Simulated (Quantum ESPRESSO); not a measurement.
# Bands by layer and vacuum level of bilayer T-PtS2, part 2 of 3

Aim: the bands that angle-resolved photoemission would see on bilayer T-PtS2, and the vacuum level. Spin–orbit coupling is left out of the bands unless a step names it.

Quantum ESPRESSO 7.5; DFT, PBE, plane waves, ultrasoft GBRV pseudopotentials, scalar-relativistic.

So far. Step 2 (The crystal that the slab is cut from: self-consistent …): At this level the gap is 0.84 eV on the k-mesh of the self-consistent run, which can miss the band edges.

**8. Projected DOS and spectra**

Input file projwfc.in:

```
&projwfc
  prefix = 'pes'
  outdir = './tmp'
  filpdos = 'pes'
  ngauss = 0
  degauss = 0.00882
  DeltaE = 0.05
  Emin = -27.89
  Emax = 14.11
/
```

On the command line:

```console
$ OMP_NUM_THREADS=1 mpirun -n 8 projwfc.x -in projwfc.in > projwfc.out
```

Run time: 1.6 s. Hardware: 8 MPI ranks of Arm Neoverse N1, shared host; 12 s of CPU time.

Numbers from this step:

```yaml
gap_from_the_dos_mesh: 0.911 eV
share_of_occupied_states_in_no_projected_shell: 0.0055 of the occupied states in the window
```

The DOS has structure finer than the step of the table below, so its rows give means over 1 eV, whole bins alone (the curve runs from -16.8 to 5.14 eV). Peaks (eV: height): total -12.9: 13.1, -6.0: 10.8, -4.3: 9.32, -2.8: 12.3; Pt 5d -6.0: 5.98, -4.3: 4.57, -2.9: 8.45, 1.9: 2.5; S 3p -6.0: 4.14, -1.5: 4.44, -1.0: 5.79, 1.9: 5.37; S 3s -12.9: 9.38; Pt 6p -12.9: 2.34, -6.0: 0.441, -4.3: 0.372.

Table of DOS by E, zero at the valence-band maximum; means over each step; values in states/eV/cell:

| E (eV) | total | Pt 5d | S 3p | S 3s | Pt 6p | Pt 6s |
| --- | --- | --- | --- | --- | --- | --- |
| -16 | 0 | 0 | 0 | 0 | 0 | 0 |
| -15 | 0.415 | 0.00324 | 0.0154 | 0.233 | 0.0532 | 0.110 |
| -14 | 1.62 | 0.0392 | 0.0551 | 0.926 | 0.391 | 0.205 |
| -13 | 5.71 | 0.583 | 0.0551 | 4.04 | 0.934 | 0.0864 |
| -12 | 0.260 | 0.0151 | 8.6e-4 | 0.194 | 0.0488 | 1.6e-4 |
| -11 | 0 | 0 | 0 | 0 | 0 | 0 |
| -10 | 0 | 0 | 0 | 0 | 0 | 0 |
| -9 | 0 | 0 | 0 | 0 | 0 | 0 |
| -8 | 2.9e-4 | 8.1e-5 | 1.6e-4 | 0 | 0 | 4.2e-5 |
| -7 | 1.89 | 0.595 | 0.979 | 0.0422 | 0.0408 | 0.220 |
| -6 | 7.24 | 3.76 | 2.89 | 0.118 | 0.272 | 0.155 |
| -5 | 4.89 | 2.12 | 2.12 | 0.219 | 0.181 | 0.216 |
| -4 | 5.63 | 3.31 | 1.84 | 0.188 | 0.185 | 0.0770 |
| -3 | 5.72 | 3.58 | 1.60 | 0.129 | 0.174 | 0.210 |
| -2 | 4.84 | 1.75 | 2.65 | 0.141 | 0.199 | 0.0660 |
| -1 | 5.19 | 1.35 | 3.53 | 0.0631 | 0.201 | 0.0188 |
| 0 | 0.594 | 0.105 | 0.447 | 0.0169 | 0.0185 | 0.00275 |
| 1 | 2.26 | 0.760 | 1.19 | 0.160 | 0.0801 | 0.0108 |
| 2 | 5.60 | 1.69 | 3.47 | 0.185 | 0.109 | 0.0246 |
| 3 | 0.141 | 0.0406 | 0.0970 | 6.2e-4 | 8.5e-4 | 1.8e-5 |
| 4 | 3.9e-4 | 0 | 1.7e-5 | 2.4e-5 | 6.3e-6 | 5.9e-5 |

Sums over each group's atoms; a table of it gives point samples, which can step over narrow peaks. The DOS of the group by E, zero at the valence-band maximum; 7 of 14 lines; values in states/eV:

| E (eV) | layer 2: Pt 5d | other layers: Pt 5d | layer 1: S 3p | other layers: S 3p | layer 3: S 3p | middle: S 3p | layer 1: S 3s |
| --- | --- | --- | --- | --- | --- | --- | --- |
| -16 | 0 | 0 | 0 | 0 | 0 | 0 | 0 |
| -15 | 9.2e-4 | 9.2e-4 | 0.00230 | 0.00230 | 0.00129 | 0.00129 | 0.0298 |
| -14 | 0.0126 | 0.0126 | 0.0129 | 0.0129 | 0.0142 | 0.0142 | 0.173 |
| -13 | 0.408 | 0.408 | 0.0148 | 0.0148 | 0.0175 | 0.0175 | 1.56 |
| -12 | 2.1e-5 | 2.1e-5 | 0 | 0 | 3.1e-6 | 3.1e-6 | 4.4e-4 |
| -11 | 0 | 0 | 0 | 0 | 0 | 0 | 0 |
| -10 | 0 | 0 | 0 | 0 | 0 | 0 | 0 |
| -9 | 0 | 0 | 0 | 0 | 0 | 0 | 0 |
| -8 | 0 | 0 | 0 | 0 | 0 | 0 | 0 |
| -7 | 0.249 | 0.249 | 0.209 | 0.209 | 0.267 | 0.267 | 0.0108 |
| -6 | 2.67 | 2.67 | 0.900 | 0.900 | 0.947 | 0.947 | 0.0325 |
| -5 | 0.797 | 0.797 | 0.436 | 0.436 | 0.369 | 0.369 | 0.0377 |
| -4 | 1.83 | 1.83 | 0.378 | 0.378 | 0.437 | 0.437 | 0.0281 |
| -3 | 2.52 | 2.52 | 0.401 | 0.401 | 0.512 | 0.512 | 0.0298 |
| -2 | 0.989 | 0.989 | 0.795 | 0.795 | 0.678 | 0.678 | 0.0460 |
| -1 | 0.803 | 0.803 | 1.34 | 1.34 | 1.06 | 1.06 | 0.00674 |
| 0 | 0.0476 | 0.0476 | 0.0880 | 0.0880 | 0.162 | 0.162 | 0.00299 |
| 1 | 0.432 | 0.432 | 0.380 | 0.380 | 0.230 | 0.230 | 0.0302 |
| 2 | 1.12 | 1.12 | 1.15 | 1.15 | 1.21 | 1.21 | 0.0578 |
| 3 | 2.6e-4 | 2.6e-4 | 3.0e-4 | 3.0e-4 | 3.2e-4 | 3.2e-4 | 0 |
| 4 | 0 | 0 | 0 | 0 | 0 | 0 | 0 |
| 5 | 0.0159 | 0.0159 | 0.0853 | 0.0853 | 0.0848 | 0.0848 | 0.0267 |

This run's widths, added to any smearing of the DOS itself: Gaussian 0.45 eV, Lorentzian 0.2 eV plus 0.05 an eV of depth. Intensity against binding energy, zero at the valence-band maximum; values in % of the maximum within 13 eV:

| binding energy (eV) | 21.2 eV | 100 eV | 400 eV | 1486.7 eV | 8047.8 eV |
| --- | --- | --- | --- | --- | --- |
| -1 | 1.97 | 2.34 | 2.63 | 1.68 | 1.57 |
| 0 | 10.4 | 13.3 | 15.9 | 7.17 | 6.06 |
| 1 | 62.4 | 78.4 | 89.9 | 43.4 | 37.1 |
| 2 | 65.4 | 75.5 | 83.0 | 54.9 | 51.3 |
| 3 | 89.5 | 88.4 | 87.4 | 89.9 | 89.9 |
| 4 | 79.6 | 81.1 | 82.1 | 78.4 | 77.2 |
| 5 | 64.3 | 70.7 | 75.9 | 59.7 | 58.3 |
| 6 | 90.0 | 94.4 | 98.2 | 83.7 | 81.6 |
| 7 | 26.7 | 30.2 | 33.8 | 23.6 | 23.4 |
| 8 | 4.88 | 5.83 | 6.69 | 4.80 | 4.76 |
| 9 | 2.11 | 3.04 | 3.84 | 2.58 | 2.59 |
| 10 | 1.23 | 2.69 | 3.91 | 2.31 | 2.37 |
| 11 | 0.826 | 3.99 | 6.63 | 3.46 | 3.63 |
| 12 | - | 13.7 | 24.5 | 11.9 | 12.6 |
| 13 | - | 44.1 | 80.0 | 38.6 | 41.0 |
| 14 | - | 17.8 | 33.6 | 15.6 | 17.6 |
| 15 | - | 6.47 | 12.3 | 5.65 | 6.63 |
| 16 | - | 2.17 | 3.91 | 1.89 | 2.12 |

Maxima picked by a test of local sharpness, so broad peaks and shoulders can be missing; peaks within 0.45 eV of a curve's cut are left out. Valence peaks, by row:

| photon energy (eV) | binding energy (eV) | height (% of the maximum within 13 eV) | main shell | its share (%) |
| --- | --- | --- | --- | --- |
| 21.2 | 5.931 | 90.79 | Pt 5d | 73.84 |
| 21.2 | 4.281 | 88.24 | Pt 5d | 76.55 |
| 21.2 | 2.831 | 100 | Pt 5d | 81.63 |
| 21.2 | 1.381 | 69.98 | Pt 5d | 52.66 |
| 100 | 12.93 | 44.86 | S 3s | 83.67 |
| 100 | 5.931 | 95.3 | Pt 5d | 58.98 |
| 100 | 4.331 | 92.92 | Pt 5d | 60.49 |
| 100 | 2.781 | 100 | Pt 5d | 67.86 |
| 100 | 1.281 | 85.29 | S 3p | 63.34 |
| 400 | 12.93 | 81.22 | S 3s | 91.44 |
| 400 | 5.931 | 99.11 | S 3p | 48.36 |
| 400 | 4.331 | 96.47 | Pt 5d | 48.08 |
| 400 | 2.781 | 100 | Pt 5d | 56.01 |
| 400 | 1.231 | 96.98 | S 3p | 72.16 |
| 1487 | 12.93 | 39.18 | S 3s | 76.02 |
| 1487 | 5.931 | 84.54 | Pt 5d | 89.48 |
| 1487 | 4.281 | 85.25 | Pt 5d | 89.39 |
| 1487 | 2.831 | 100 | Pt 5d | 92.09 |
| 8048 | 12.93 | 41.55 | S 3s | 73.25 |
| 8048 | 5.931 | 82.38 | Pt 5d | 93.67 |
| 8048 | 4.281 | 83.48 | Pt 5d | 93.12 |
| 8048 | 2.831 | 100 | Pt 5d | 93.94 |

The intensity has structure finer than the step of the table below, so its rows give means over 1 eV, whole bins alone (the curve runs from -16.8 to 1.44 eV). Peaks (eV: height): S K-beta -5.9: 71.9, -1.3: 99.9; S K-beta, E along x -6.0: 82.9, -1.2: 83.1; S K-beta, E along y -6.0: 82.9, -1.2: 83.1; S K-beta, E along z -4.5: 74.1, -1.5: 141; S L2,3 -12.9: 99.6.

Shapes are the site's partial DOS without matrix elements, which overweights lines from ligand s bands. Table of intensity by emission energy less the core level's binding energy, zero at the valence-band maximum; means over each step; values in % of the unpolarised maximum:

| emission energy less the core level's binding energy (eV) | S K-beta | S K-beta, E along x | S K-beta, E along y | S K-beta, E along z | S L2,3 | Pt L-beta5 |
| --- | --- | --- | --- | --- | --- | --- |
| -16 | 0.641 | 0.561 | 0.561 | 0.801 | 3.35 | 9.12 |
| -15 | 1.13 | 0.854 | 0.854 | 1.67 | 12.2 | 11.3 |
| -14 | 1.80 | 1.36 | 1.36 | 2.69 | 35.6 | 13.9 |
| -13 | 1.91 | 1.48 | 1.48 | 2.77 | 82.9 | 16.6 |
| -12 | 1.52 | 1.38 | 1.38 | 1.80 | 26.6 | 19.3 |
| -11 | 1.68 | 1.72 | 1.72 | 1.61 | 5.28 | 22.8 |
| -10 | 2.38 | 2.54 | 2.54 | 2.07 | 2.27 | 28.3 |
| -9 | 4.01 | 4.42 | 4.42 | 3.20 | 1.32 | 37.2 |
| -8 | 9.42 | 10.8 | 10.8 | 6.61 | 1.01 | 50.4 |
| -7 | 34.6 | 40.8 | 40.8 | 22.1 | 2.07 | 67.3 |
| -6 | 68.0 | 77.5 | 77.5 | 48.9 | 4.49 | 84.0 |
| -5 | 64.3 | 63.2 | 63.2 | 66.4 | 7.01 | 95.5 |
| -4 | 54.2 | 54.4 | 54.4 | 53.9 | 5.84 | 99.6 |
| -3 | 53.2 | 53.3 | 53.3 | 52.8 | 4.41 | 95.8 |
| -2 | 79.5 | 62.9 | 62.9 | 113 | 4.88 | 84.2 |
| -1 | 86.3 | 70.8 | 70.8 | 117 | 2.36 | 67.7 |
| 0 | 26.7 | 20.0 | 20.0 | 40.1 | 0.788 | 50.6 |

Sums over each group's atoms; left-over states aren't shared out by site. Site centres, by row:

| group | element | shell | occupied states | centre of occupied part (eV) | centre up to the window's top (eV) |
| --- | --- | --- | --- | --- | --- |
| layer 1 | S | 3s | 1.579 | -11.8 | -10.99 |
| layer 1 | S | 3p | 4.062 | -3.439 | -2.215 |
| layer 2 | Pt | 6p | 1.349 | -8.751 | -7.709 |
| layer 2 | Pt | 5d | 8.597 | -4.315 | -3.546 |
| layer 2 | Pt | 6s | 0.683 | -7.513 | -5.379 |
| layer 3 | S | 3s | 1.577 | -11.86 | -11.07 |
| layer 3 | S | 3p | 4.028 | -3.687 | -2.384 |
| middle | S | 3s | 1.577 | -11.86 | -11.07 |
| middle | S | 3p | 4.028 | -3.687 | -2.384 |
| other layers | Pt | 6p | 1.349 | -8.751 | -7.709 |
| other layers | Pt | 5d | 8.597 | -4.315 | -3.546 |
| other layers | Pt | 6s | 0.683 | -7.513 | -5.379 |
| other layers | S | 3s | 1.579 | -11.8 | -10.99 |
| other layers | S | 3p | 4.062 | -3.439 | -2.215 |

Window up to 5.1 eV. Shell moments, by row:

| element | shell | occupied states an atom | centre of occupied part (eV) | rms width of occupied part (eV) | centre up to the window's top (eV) | rms width up to the window's top (eV) |
| --- | --- | --- | --- | --- | --- | --- |
| S | 3s | 1.578 | -11.83 | 3.353 | -11.03 | 4.583 |
| S | 3p | 4.045 | -3.563 | 2.243 | -2.299 | 3.04 |
| Pt | 6p | 1.349 | -8.751 | 4.968 | -7.709 | 5.782 |
| Pt | 5d | 8.597 | -4.315 | 2.376 | -3.546 | 3.005 |
| Pt | 6s | 0.683 | -7.513 | 4.472 | -5.379 | 6.168 |

The spectra weight each projected shell by its atomic cross section (Dirac–Hartree–Slater) and angular factor, for unpolarised light with the analyser at 90° from the beam. Broadening, on top of any smearing of the DOS itself: a Gaussian of 0.45 eV and a Lorentzian of 0.2 eV plus 0.05 times the binding energy (full widths). Each atom is damped by exp[−depth/(λ cos θ)], θ = 45° from the normal, λ from the universal curve. Curves are cut 10 eV under the photon energy, above any shell that the free atom's threshold puts out of reach, or at the lower edge of the window: 11.2 eV at 21.2 eV, 16.8 eV at 100 eV, 16.8 eV at 400 eV, 16.8 eV at 1486.7 eV and 16.8 eV at 8047.8 eV. Dipole terms alone, which is rough above 3 keV; no background, satellites or final-state effects.

How the area divides among the shells (%):

| shell | 21.2 eV | 100 eV | 400 eV | 1486.7 eV | 8047.8 eV |
| --- | --- | --- | --- | --- | --- |
| S 3s | 0.0 | 14.6 | 24.7 | 14.1 | 14.7 |
| S 3p | 30.0 | 37.7 | 41.2 | 8.0 | 1.6 |
| Pt 5d | 69.5 | 47.4 | 33.1 | 76.6 | 79.5 |
| Pt 6s | 0.1 | 0.2 | 0.7 | 0.8 | 2.9 |

**9. Bands by layer**

The bands are solved at chosen points on the fixed potential, and their plane-wave coefficients give each state's share by layer.

Input file bands.in:

```
&control
  calculation = 'bands'
  prefix = 'pes'
  outdir = './tmp'
  pseudo_dir = './pp'
  verbosity = 'high'
/
&system
  ibrav = 0
  nat = 6
  ntyp = 2
  ecutwfc = 40.0
  ecutrho = 200.0
  occupations = 'smearing'
  nbnd = 36
  smearing = 'fd'
  degauss = 0.00147
/
&electrons
  conv_thr = 6e-09
  mixing_beta = 0.3
  electron_maxstep = 120
  mixing_mode = 'local-TF'
  diago_full_acc = .true.
/
ATOMIC_SPECIES
S 32.0600 s_pbe_v1.4.uspp.F.UPF
Pt 195.0840 pt_pbe_v1.4.uspp.F.UPF
CELL_PARAMETERS angstrom
 3.546858360 -0.000000000 0.000000000
 -1.773429180 3.071669450 0.000000000
 0.000000000 0.000000000 22.326415200
ATOMIC_POSITIONS crystal
S 0.333333330 0.666666670 0.667867430
Pt 0.000000000 0.000000000 0.611949390
S 0.666666670 0.333333330 0.557167050
S 0.333333330 0.666666670 0.442832950
Pt 0.000000000 0.000000000 0.388050610
S 0.666666670 0.333333330 0.332132570
K_POINTS crystal
48
 0.33333333 0.33333333 0.00000000 1
 0.31666667 0.31666667 0.00000000 1
 0.30000000 0.30000000 0.00000000 1
 0.28333333 0.28333333 0.00000000 1
 0.26666667 0.26666667 0.00000000 1
 0.25000000 0.25000000 0.00000000 1
 ! [... 40 more points ...]
 0.36666667 0.26666667 0.00000000 1
 0.35000000 0.30000000 0.00000000 1
```

On the command line:

```console
$ OMP_NUM_THREADS=1 mpirun -n 8 pw.x -nk 8 -in bands.in > bands.out
```

Elapsed: 68 s, on 8 MPI ranks.

A(k,E), total over k along the path and E. Zero: valence-band maximum.

Ten even steps from '0' (0.09 eV⁻¹) to '9' (6.39 eV⁻¹), each cell a mean:
```
000000001234443311123333320000
000000000001211000000011000000
000000000000000000000000000000
000000000000000000000000000000
000000000013432100001112110000
222222112454445332334445542222
333334444320001333332222234433
322222221100000012211000001223
000000000000000000000000000000
000001122222222221100000000000
011223345555555555321000000110
543224665446764456753211123345
344445311244344311256532344443
223553223321112332224688643222
566433321111111112334589977665
321111111356666432234422343234
765433456521112453332332345667
223566541100000123333344455322
124445432221111223544333322431
865456666544444566665433333468
444433334567776543333210112344
000000000001110000001233333100
```
Columns: k along the path (Å⁻¹) from 0 to 2.79; rows upwards: E (eV) from -7.28 to 5.26.

(Part 2 of 3 ends here.)

[Logs are printed without paths, hosts, clocks, repeated set-up lines and the standing remarks that a program may print on its own settings, such as how far it seeks lower states.]

[Hosts, paths, dates, database ids (printed as entryN), source tags and the programs' standing remarks are cut or masked in the printed files.]

[Maps of the electrostatic potential energy from the unnamed code leave out the sawtooth potential of an applied field or a dipole correction, so their vacuum need not be flat; work functions include it.]
